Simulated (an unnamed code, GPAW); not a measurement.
**WS2 sheet: optical absorption**

Aim: how much light one layer of WS2 absorbs, and at which energies. The cell is first relaxed with the unnamed code.

Method: DFT, RPBE, plane-wave PAW (GPAW data sets), scalar-relativistic, RPA, optical limit, in GPAW 26.7.0.

## 1. The starting structure

The cell holds 3 atoms: 1 W and 2 S. Cell: a = 3.180 Å, b = 3.180 Å, c = 30.050 Å, α = 90.0°, β = 90.0°, γ = 120.0°. It derives from WS2. One layer cut from layered WS2. Vacuum lies along c. The height across the vacuum is the one that the program set for its solve, not the one typed.

## 2. Relaxation

The structure was built or cut out here, so it is relaxed before any spectrum is computed.

This step: DFT, RPBE, plane-wave PAW, default files, scalar-relativistic, relaxation (unnamed code).

The input, input.yaml:

```yaml
crystal:
  lattice:
    - [3.18, 0.0, 0.0]
    - [-1.59, 2.75396078, 0.0]
    - [0.0, 0.0, 19.125]
  atoms:
    - { symbol: W, position: [0.0, 0.0, 0.5] }
    - { symbol: S, position: [0.33333333, 0.66666667, 0.41830065] }
    - { symbol: S, position: [0.33333333, 0.66666667, 0.58169935] }
  periodic: [true, true, false]
kpoints:
  mp_grid: { grid: [8, 8, 1] }
scf:
  occupations: { method: fermi_dirac, width: 0.05 }
hamiltonian:
  xc: rpbe
output:
  forces: true
  stress: true
relax:
  f_tol: 0.02
  max_steps: 50
  cell: {}
```

Run with:

```bash
$ dft run input.yaml --threads 1 --pin off --max-ram 4096MiB --backend cpu --events-out ev --progress --plain --runs-dir out
```

Numbers of over 12 decimals in the logs are rounded to 6 here.

Output:

```text
Warning: crystal.periodic: the lattice vector that does not repeat stood 0.000° off the slab's normal, 19.125 Å along it as the deck builds it. The run solves the slab on a vector along the normal, 30.050 Å long, with every atom where it was (on the deck's vector they left 16.00 Å outside them, and the widest stretch free of ions among them is 1.56 Å). A fractional position that the run reports is one of the run's ce [...]
crystal.periodic: the lattice vector that does not repeat stood 0.000° off the slab's normal, 19.125 Å along it as the deck builds it. The run solves the slab on a vector along the normal, 30.050 Å long, with every atom where it was (on the deck's vector they left 16.00 Å outside them, and the widest stretch free of ions among them is 1.56 Å). A fractional position that the run reports is one of the run's cell, which [...]
Engine: dft, aarch64-unknown-linux-gnu
Pseudopotentials: kind: paw
Pseudopotential: W, paw, valence charge 14, recommended cutoff 420 eV (normal), W.paw
Pseudopotential: S, paw, valence charge 6, recommended cutoff 420 eV (normal), S.paw
Functional definition: RPBE
  parameter kappa = 0.804
  parameter beta = 0.066725
  exchange = rpbe_x(kappa = kappa, mu = beta*pi^2/3)
  correlation = pbe_c(beta = beta)
Crystal: 3 atoms, lattice volume = 263.166 Å³
Basis set: ecut = 420 eV, 5213 PW (Γ), exchange–correlation on 48×48×432 points (8 copies of the dense FFT grid, shifted against one another)
Bands: 17, of which v1, the nominal top of the filled ones, is band 13 counted from 1 (12 counted from 0)
Symmetry: 12 space group operations
Space group: P-6m2 (ITA 187), of the structure as read, at distance tolerance 6.4e-5 Å
k-points: 10 of 64 (time reversal used)
Non-local potential: W, projectors of the file, l = 0: 3, l = 1: 2, l = 2: 2, l = 3: 1
Non-local potential: S, projectors of the file, l = 0: 2, l = 1: 2, l = 2: 2
PAW form: soft (Blöchl's): semilocal exchange-correlation on the pseudo side does not see the compensation charge
PAW frozen core: W, regenerated for the run's functional, and the local potential with it (the file was generated under x = pbe(κ = 0.804, μ = 0.219515), c = pbe(β = 0.066725))
PAW frozen core: S, regenerated for the run's functional, and the local potential with it (the file was generated under x = pbe(κ = 0.804, μ = 0.219515), c = pbe(β = 0.066725))
PAW one-centre angular grid: W, 590 points (default); XC on 64 Gauss nodes
PAW one-centre angular grid: S, 110 points (default); XC on 64 Gauss nodes
Initial density: superposition of atomic densities (neutral atoms: chi_scale 0, normalization atom), corrected by the library's trained network
Initial wavefunctions: pseudopotential atomic-orbital guess
Functional: x = rpbe, c = pbe(β = 0.066725)
SCF iter   1: F=—  HF=-12211.045081 eV  |F-HF|=—  |Δ(HF+E_count)|=         —  Δρ=2.69e-3  dr2=2.19e-2  ethr=1.77e-3  ⟨swp⟩=14.6  Hψ=1688  notcnv=0
preconditioner: auto → none  [insulator: Δε(μ)=2.066 eV  Ē_g=8.740 eV  σ=0.050 eV  W_gap=1.00  n_scr=16 (ndim 8)  ℏωp=9.7 eV  f_vac=0.766  D(μ)=0.00/eV (n_scr^D=0)  ε∞_Penn≈2.2]
SCF iter   2: F=—  HF=-12211.059858 eV  |F-HF|=—  |Δ(HF+E_count)|=   1.48e-2  Δρ=2.79e-3  dr2=6.29e-2  ethr=8.42e-5  ⟨swp⟩=4.7  Hψ=592  notcnv=0
SCF iter   3: F=—  HF=-12211.051520 eV  |F-HF|=—  |Δ(HF+E_count)|=   8.34e-3  Δρ=1.03e-3  dr2=2.09e-3  ethr=8.42e-5  ⟨swp⟩=3.2  Hψ=339  notcnv=0
SCF iter   4: F=—  HF=-12211.053493 eV  |F-HF|=—  |Δ(HF+E_count)|=   1.97e-3  Δρ=2.42e-4  dr2=1.00e-4  ethr=8.02e-6  ⟨swp⟩=3.4  Hψ=379  notcnv=0
SCF iter   5: F=—  HF=-12211.053588 eV  |F-HF|=—  |Δ(HF+E_count)|=   9.55e-5  Δρ=6.17e-5  dr2=3.61e-6  ethr=3.86e-7  ⟨swp⟩=3.7  Hψ=412  notcnv=0
SCF iter   6: F=—  HF=-12211.053580 eV  |F-HF|=—  |Δ(HF+E_count)|=   7.97e-6  Δρ=1.03e-5  dr2=2.46e-7  ethr=1.39e-8  ⟨swp⟩=3.7  Hψ=411  notcnv=0
SCF iter   7: F=-12211.053581 eV  HF=-12211.053580 eV  |F-HF|=1.06e-7  |Δ(HF+E_count)|=   3.88e-7  Δρ=2.72e-6  dr2=9.77e-9  ethr=3.85e-10  ⟨swp⟩=8.1  Hψ=921  notcnv=0
SCF 1 converged in 7 iterations: F = -12211.053581 eV  dr2 = 9.77e-9
  greatest PAW one-centre occupation: 0.999 electrons in one spin orbital (limit 2), on the W atom at site 0 (counted from 0), in its partial waves of l = 0
relax step   1: F+E_penalty+E_count = -12211.05358058 eV  Δ(F+E_penalty+E_count) = +0.000e0 eV  max|allowed force component| = 4.096e-1 eV/Å  Δτ_max = 0.0000 Å  P = +2.516 N/m  Ω = 263.166 Å³  fix = [c, alpha, beta]  reactions: c +0.000 N/m  (7 SCF iters, dr2 threshold 1.00e-7 eV, accepted)
Crystal: 3 atoms, lattice volume = 268.811 Å³
Basis set: ecut = 420 eV, 5345 PW (Γ), exchange–correlation on 48×48×432 points (8 copies of the dense FFT grid, shifted against one another)
Initial density: handed on by an earlier stage of this run
Initial wavefunctions: those handed on with the density
iter 1 solved again at ethr=5.59e-5 eV; its pass at ethr=3.10e-3 eV (dr2=1.45e-2 eV) is discarded
SCF iter   1: F=—  HF=-12211.071950 eV  |F-HF|=—  |Δ(HF+E_count)|=         —  Δρ=1.16e-3  dr2=1.37e-2  ethr=5.59e-5  ⟨swp⟩=2.4  Hψ=1579  notcnv=0
preconditioner: auto → none  [insulator: Δε(μ)=2.035 eV  Ē_g=8.586 eV  σ=0.050 eV  W_gap=1.00  n_scr=16 (ndim 8)  ℏωp=9.6 eV  f_vac=0.767  D(μ)=0.00/eV (n_scr^D=0)  ε∞_Penn≈2.3]
SCF iter   2: F=—  HF=-12211.077399 eV  |F-HF|=—  |Δ(HF+E_count)|=   5.45e-3  Δρ=2.15e-3  dr2=4.85e-2  ethr=5.28e-5  ⟨swp⟩=4.0  Hψ=418  notcnv=0  recentre
SCF iter   3: F=—  HF=-12211.069763 eV  |F-HF|=—  |Δ(HF+E_count)|=   7.64e-3  Δρ=3.67e-4  dr2=5.28e-4  ethr=5.28e-5  ⟨swp⟩=3.1  Hψ=381  notcnv=0
SCF iter   4: F=—  HF=-12211.069807 eV  |F-HF|=—  |Δ(HF+E_count)|=   4.32e-5  Δρ=1.51e-4  dr2=7.51e-5  ethr=2.03e-6  ⟨swp⟩=3.2  Hψ=415  notcnv=0
SCF iter   5: F=—  HF=-12211.069775 eV  |F-HF|=—  |Δ(HF+E_count)|=   3.13e-5  Δρ=5.34e-5  dr2=3.82e-6  ethr=2.89e-7  ⟨swp⟩=3.1  Hψ=317  notcnv=0
SCF iter   6: F=—  HF=-12211.069776 eV  |F-HF|=—  |Δ(HF+E_count)|=   1.06e-6  Δρ=2.56e-5  dr2=1.29e-6  ethr=1.47e-8  ⟨swp⟩=3.4  Hψ=377  notcnv=0
SCF iter   7: F=-12211.069776 eV  HF=-12211.069776 eV  |F-HF|=5.09e-8  |Δ(HF+E_count)|=   1.44e-7  Δρ=3.61e-6  dr2=5.85e-8  ethr=1.15e-9  ⟨swp⟩=5.8  Hψ=1032  notcnv=0
SCF 2 converged in 7 iterations: F = -12211.069776 eV  dr2 = 5.85e-8
relax step   2: F+E_penalty+E_count = -12211.06977615 eV  Δ(F+E_penalty+E_count) = -1.620e-2 eV  max|allowed force component| = 9.683e-2 eV/Å  Δτ_max = 0.0141 Å  P = -0.382 N/m  Ω = 268.811 Å³  energy of the carried Pulay correction = -2.296e-4 eV  fix = [c, alpha, beta]  reactions: c +0.000 N/m  (7 SCF iters, dr2 threshold 3.00e-7 eV, accepted)
Crystal: 3 atoms, lattice volume = 268.492 Å³
iter 1 solved again at ethr=1.14e-6 eV; its pass at ethr=3.10e-3 eV (dr2=2.96e-4 eV) is discarded
SCF iter   1: F=—  HF=-12211.070427 eV  |F-HF|=—  |Δ(HF+E_count)|=         —  Δρ=2.36e-4  dr2=2.86e-4  ethr=1.14e-6  ⟨swp⟩=4.3  Hψ=1481  notcnv=0
preconditioner: auto → none  [insulator: Δε(μ)=1.973 eV  Ē_g=8.595 eV  σ=0.050 eV  W_gap=1.00  n_scr=16 (ndim 8)  ℏωp=9.6 eV  f_vac=0.767  D(μ)=0.00/eV (n_scr^D=0)  ε∞_Penn≈2.3]
SCF iter   2: F=—  HF=-12211.070496 eV  |F-HF|=—  |Δ(HF+E_count)|=   6.88e-5  Δρ=2.83e-4  dr2=8.04e-4  ethr=1.10e-6  ⟨swp⟩=3.5  Hψ=375  notcnv=0
SCF iter   3: F=—  HF=-12211.070369 eV  |F-HF|=—  |Δ(HF+E_count)|=   1.27e-4  Δρ=7.55e-5  dr2=2.53e-5  ethr=1.10e-6  ⟨swp⟩=2.9  Hψ=302  notcnv=0
SCF iter   4: F=—  HF=-12211.070368 eV  |F-HF|=—  |Δ(HF+E_count)|=   1.65e-6  Δρ=2.17e-5  dr2=1.19e-6  ethr=9.73e-8  ⟨swp⟩=2.6  Hψ=303  notcnv=0
SCF iter   5: F=-12211.070367 eV  HF=-12211.070367 eV  |F-HF|=5.88e-8  |Δ(HF+E_count)|=   2.71e-7  Δρ=7.51e-6  dr2=1.20e-7  ethr=1.15e-9  ⟨swp⟩=8.0  Hψ=893  notcnv=0
SCF 3 converged in 5 iterations: F = -12211.070367 eV  dr2 = 1.20e-7
relax step   3: F+E_penalty+E_count = -12211.07036744 eV  Δ(F+E_penalty+E_count) = -5.913e-4 eV  max|allowed force component| = 1.528e-2 eV/Å  Δτ_max = 0.0053 Å  P = -0.062 N/m  Ω = 268.492 Å³  energy of the carried Pulay correction = -2.167e-4 eV  fix = [c, alpha, beta]  reactions: c +0.000 N/m  (5 SCF iters, dr2 threshold 3.00e-7 eV, accepted)
[...]
relax step   4: F+E_penalty+E_count = -12211.07041883 eV  Δ(F+E_penalty+E_count) = -5.140e-5 eV  max|allowed force component| = 2.015e-3 eV/Å  Δτ_max = 0.0017 Å  P = +0.032 N/m  Ω = 268.089 Å³  energy of the carried Pulay correction = -2.005e-4 eV  fix = [c, alpha, beta]  reactions: c +0.000 N/m  (6 SCF iters, dr2 threshold 5.56e-9 eV, accepted)
Initial wavefunctions: pseudopotential atomic-orbital guess (no wavefunctions were taken with the density)
iter 1 solved again at ethr=1.05e-7 eV; its pass at ethr=3.10e-3 eV (dr2=2.73e-5 eV) is discarded
SCF iter   1: F=—  HF=-12211.070281 eV  |F-HF|=—  |Δ(HF+E_count)|=         —  Δρ=3.47e-5  dr2=1.53e-7  ethr=1.05e-7  ⟨swp⟩=7.1  Hψ=2610  notcnv=0
preconditioner: auto → none  [insulator: Δε(μ)=2.001 eV  Ē_g=8.601 eV  σ=0.050 eV  W_gap=1.00  n_scr=16 (ndim 8)  ℏωp=9.6 eV  f_vac=0.767  D(μ)=0.00/eV (n_scr^D=0)  ε∞_Penn≈2.3]
SCF iter   2: F=—  HF=-12211.070483 eV  |F-HF|=—  |Δ(HF+E_count)|=   2.01e-4  Δρ=1.73e-5  dr2=4.25e-8  ethr=5.88e-10  ⟨swp⟩=4.5  Hψ=445  notcnv=0
SCF iter   3: F=—  HF=-12211.070606 eV  |F-HF|=—  |Δ(HF+E_count)|=   1.23e-4  Δρ=5.33e-6  dr2=2.36e-7  ethr=1.63e-10  ⟨swp⟩=4.2  Hψ=423  notcnv=0  recentre
SCF iter   4: F=—  HF=-12211.070611 eV  |F-HF|=—  |Δ(HF+E_count)|=   5.15e-6  Δρ=1.58e-6  dr2=2.26e-9  ethr=1.63e-10  ⟨swp⟩=3.3  Hψ=351  notcnv=0
SCF iter   5: F=—  HF=-12211.070615 eV  |F-HF|=—  |Δ(HF+E_count)|=   4.05e-6  Δρ=2.85e-7  dr2=8.11e-11  ethr=8.69e-12  ⟨swp⟩=3.7  Hψ=357  notcnv=0
SCF iter   6: F=-12211.070616 eV  HF=-12211.070616 eV  |F-HF|=1.26e-9  |Δ(HF+E_count)|=   3.59e-7  Δρ=4.41e-8  dr2=5.97e-12  ethr=1.00e-12  ⟨swp⟩=11.7  Hψ=1274  notcnv=0
SCF 5 converged in 6 iterations: F = -12211.070616 eV  dr2 = 5.97e-12
relax step   5: F+E_penalty+E_count = -12211.07061554 eV  Δ(F+E_penalty+E_count) = -1.967e-4 eV  max|allowed force component| = 2.094e-3 eV/Å  Δτ_max = 0.0000 Å  P = +0.032 N/m  Ω = 268.089 Å³  fix = [c, alpha, beta]  reactions: c +0.000 N/m  stress off target by 3.22e-2 N/m on what of the cell is left free  SCF on the basis re-selected at this cell (its energy is not comparable with the rows above)  (6 SCF iters)
basis re-selected at this cell: Δ(F+E_penalty+E_count) = -1.967e-4 eV, ΔP = -0.000 N/m vs the last step (what re-selecting the basis moved, of the pressure what is left beyond the Pulay correction that the steps carried, after the strain that the cell walked since its last selection, with what the two solves' SCF thresholds leave and, on support functions, any second-order correction that the steps lacked; it is no m [...]
SCF converged after 6 iterations
Free energy (F): -12211.070616 eV
Harris-Foulkes:  -12211.070616 eV  (|F-HF|=1.26e-9)
Internal energy: -12211.070616 eV  (E = F + TS)
E sigma→0 (E₀):  -12211.070616 eV
Fermi energy:    -4.674501 eV
--- Per-component energies (eV) ---
  E_band       = -620.309874
  E_kinetic    = 663.525804
  E_local      = -43240.431106  (includes V_loc(G=0)·N_el)
  E_nonlocal   = 55.484799
  E_hartree    = 21223.988379
  E_xc         = -461.902924
  E_vxc        = -413.419438  (∫ρ·V_xc dr)
  E_paw        = -9781.819233  (= ΣΔE_a)
  E_vpaw       = -133.446815  (= ΣTr[D̂ρ^β])
  E_aug_tail   = -0.000057  (compensation charges beyond the density's cutoff)
  E_ewald      = 19330.174432
  E_core_change = -0.090711  (= ΣΔE_core)
  E_smearing   = -0.000000  (= −TS)
  E_closure    = 0.000000  (closes the sum)
  Σ components = -12211.070616   (vs F -12211.070616, Δ=0.00e0)
--- Forces (eV/Å), atoms counted from 1 ---
  atom   1  W      0.00000000     0.00000000     0.00000000
  atom   2  S      0.00000000    -0.00000000     0.00209414
  atom   3  S      0.00000000    -0.00000000    -0.00209414
  max |Σ_I F_I| component: 1.85e-17 eV/Å
--- 2D stress c σ (N/m, compression-positive) ---
        0.032203       0.000000       0.000000
       -0.000000       0.032203       0.000000
        0.000000       0.000000       0.000000
  P = ½ c Tr σ = 0.0322 N/m
--- Relaxed structure (4 steps of the walk, 4 accepted, 1 SCFs on fresh bases) ---
  F+E_penalty+E_count = -12211.07061554 eV   max|allowed force component| = 2.094e-3 eV/Å   (the final SCF, on the basis selected at the relaxed cell)
  cell:  # Å, volume = 268.0892 Å³
    - [3.209609, 0.0, 0.0]
    - [-1.604804, 2.779603, 0.0]
    - [0.0, 0.0, 30.050000275]
  atoms:
    - { symbol: W, position: [4.1119371588776395e-18, 5.3455182651819e-17, 0.318220] }
    - { symbol: S, position: [0.333333, 0.666667, 0.265871] }
    - { symbol: S, position: [0.333333, 0.666667, 0.370568] }
```

Wall time 19 s (1 thread of Arm Neoverse V2, shared host); peak memory 0.41 GiB.

With the open boundary the program solves in a cell lengthened to 30.1 Å along the normal; volumes below are of that cell.

Step by step:

```
step  energy less that of the first step (eV)  largest force component (eV/Å)  volume (Å³)
   1                                   0.0000                          0.4096       263.17
   2                                  -0.0162                          0.0968       268.81
   3                                  -0.0168                          0.0153       268.49
   4                                  -0.0168                          0.0020       268.09
  5*                                  -0.0170                          0.0021       268.09
```

Relaxation steps marked * repeat the geometry before them on a plane-wave basis chosen anew for their cell, so energy and pressure can jump there.

The run keeps the 12 symmetry operations that it works with, so distortions that break them were not tested.

```
cell as run  before  after  change
      a (Å)   3.180  3.210  +0.9 %
      b (Å)   3.180  3.210  +0.9 %
```

The atoms that moved most (Å, along periodic axes as changes of fractional coordinates times the final cell, across vacuum about the mean position):

```
atom     dx     dy      dz  length
  S2  0.000  0.000  -0.011   0.011
  S3  0.000  0.000   0.011   0.011
```

Final coordinates:

```cif
data_structure
_symmetry_space_group_name_H-M 'P 1'
_symmetry_Int_Tables_number 1
_cell_length_a 3.2096
_cell_length_b 3.2096
_cell_length_c 30.0500
_cell_angle_alpha 90.000
_cell_angle_beta 90.000
_cell_angle_gamma 120.000
_cell_volume 268.09
loop_
_atom_site_label
_atom_site_type_symbol
_atom_site_fract_x
_atom_site_fract_y
_atom_site_fract_z
_atom_site_occupancy
W1 W 0.00000 0.00000 0.31822 1
S2 S 0.33333 0.66667 0.26587 1
S3 S 0.33333 0.66667 0.37057 1
```

The relaxation ends with a largest force component of 0.0021 eV/Å.

[end of part 1 of 2]

[Machine, clock and banner lines and Python warnings are left out of the logs.]

[Logs are printed without paths, hosts, clocks, repeated set-up lines and the standing remarks that a program may print on its own settings, such as how far it seeks lower states.]

[Hosts, paths, dates, database ids (printed as entryN), source tags and the programs' standing remarks are cut or masked in the printed files.]
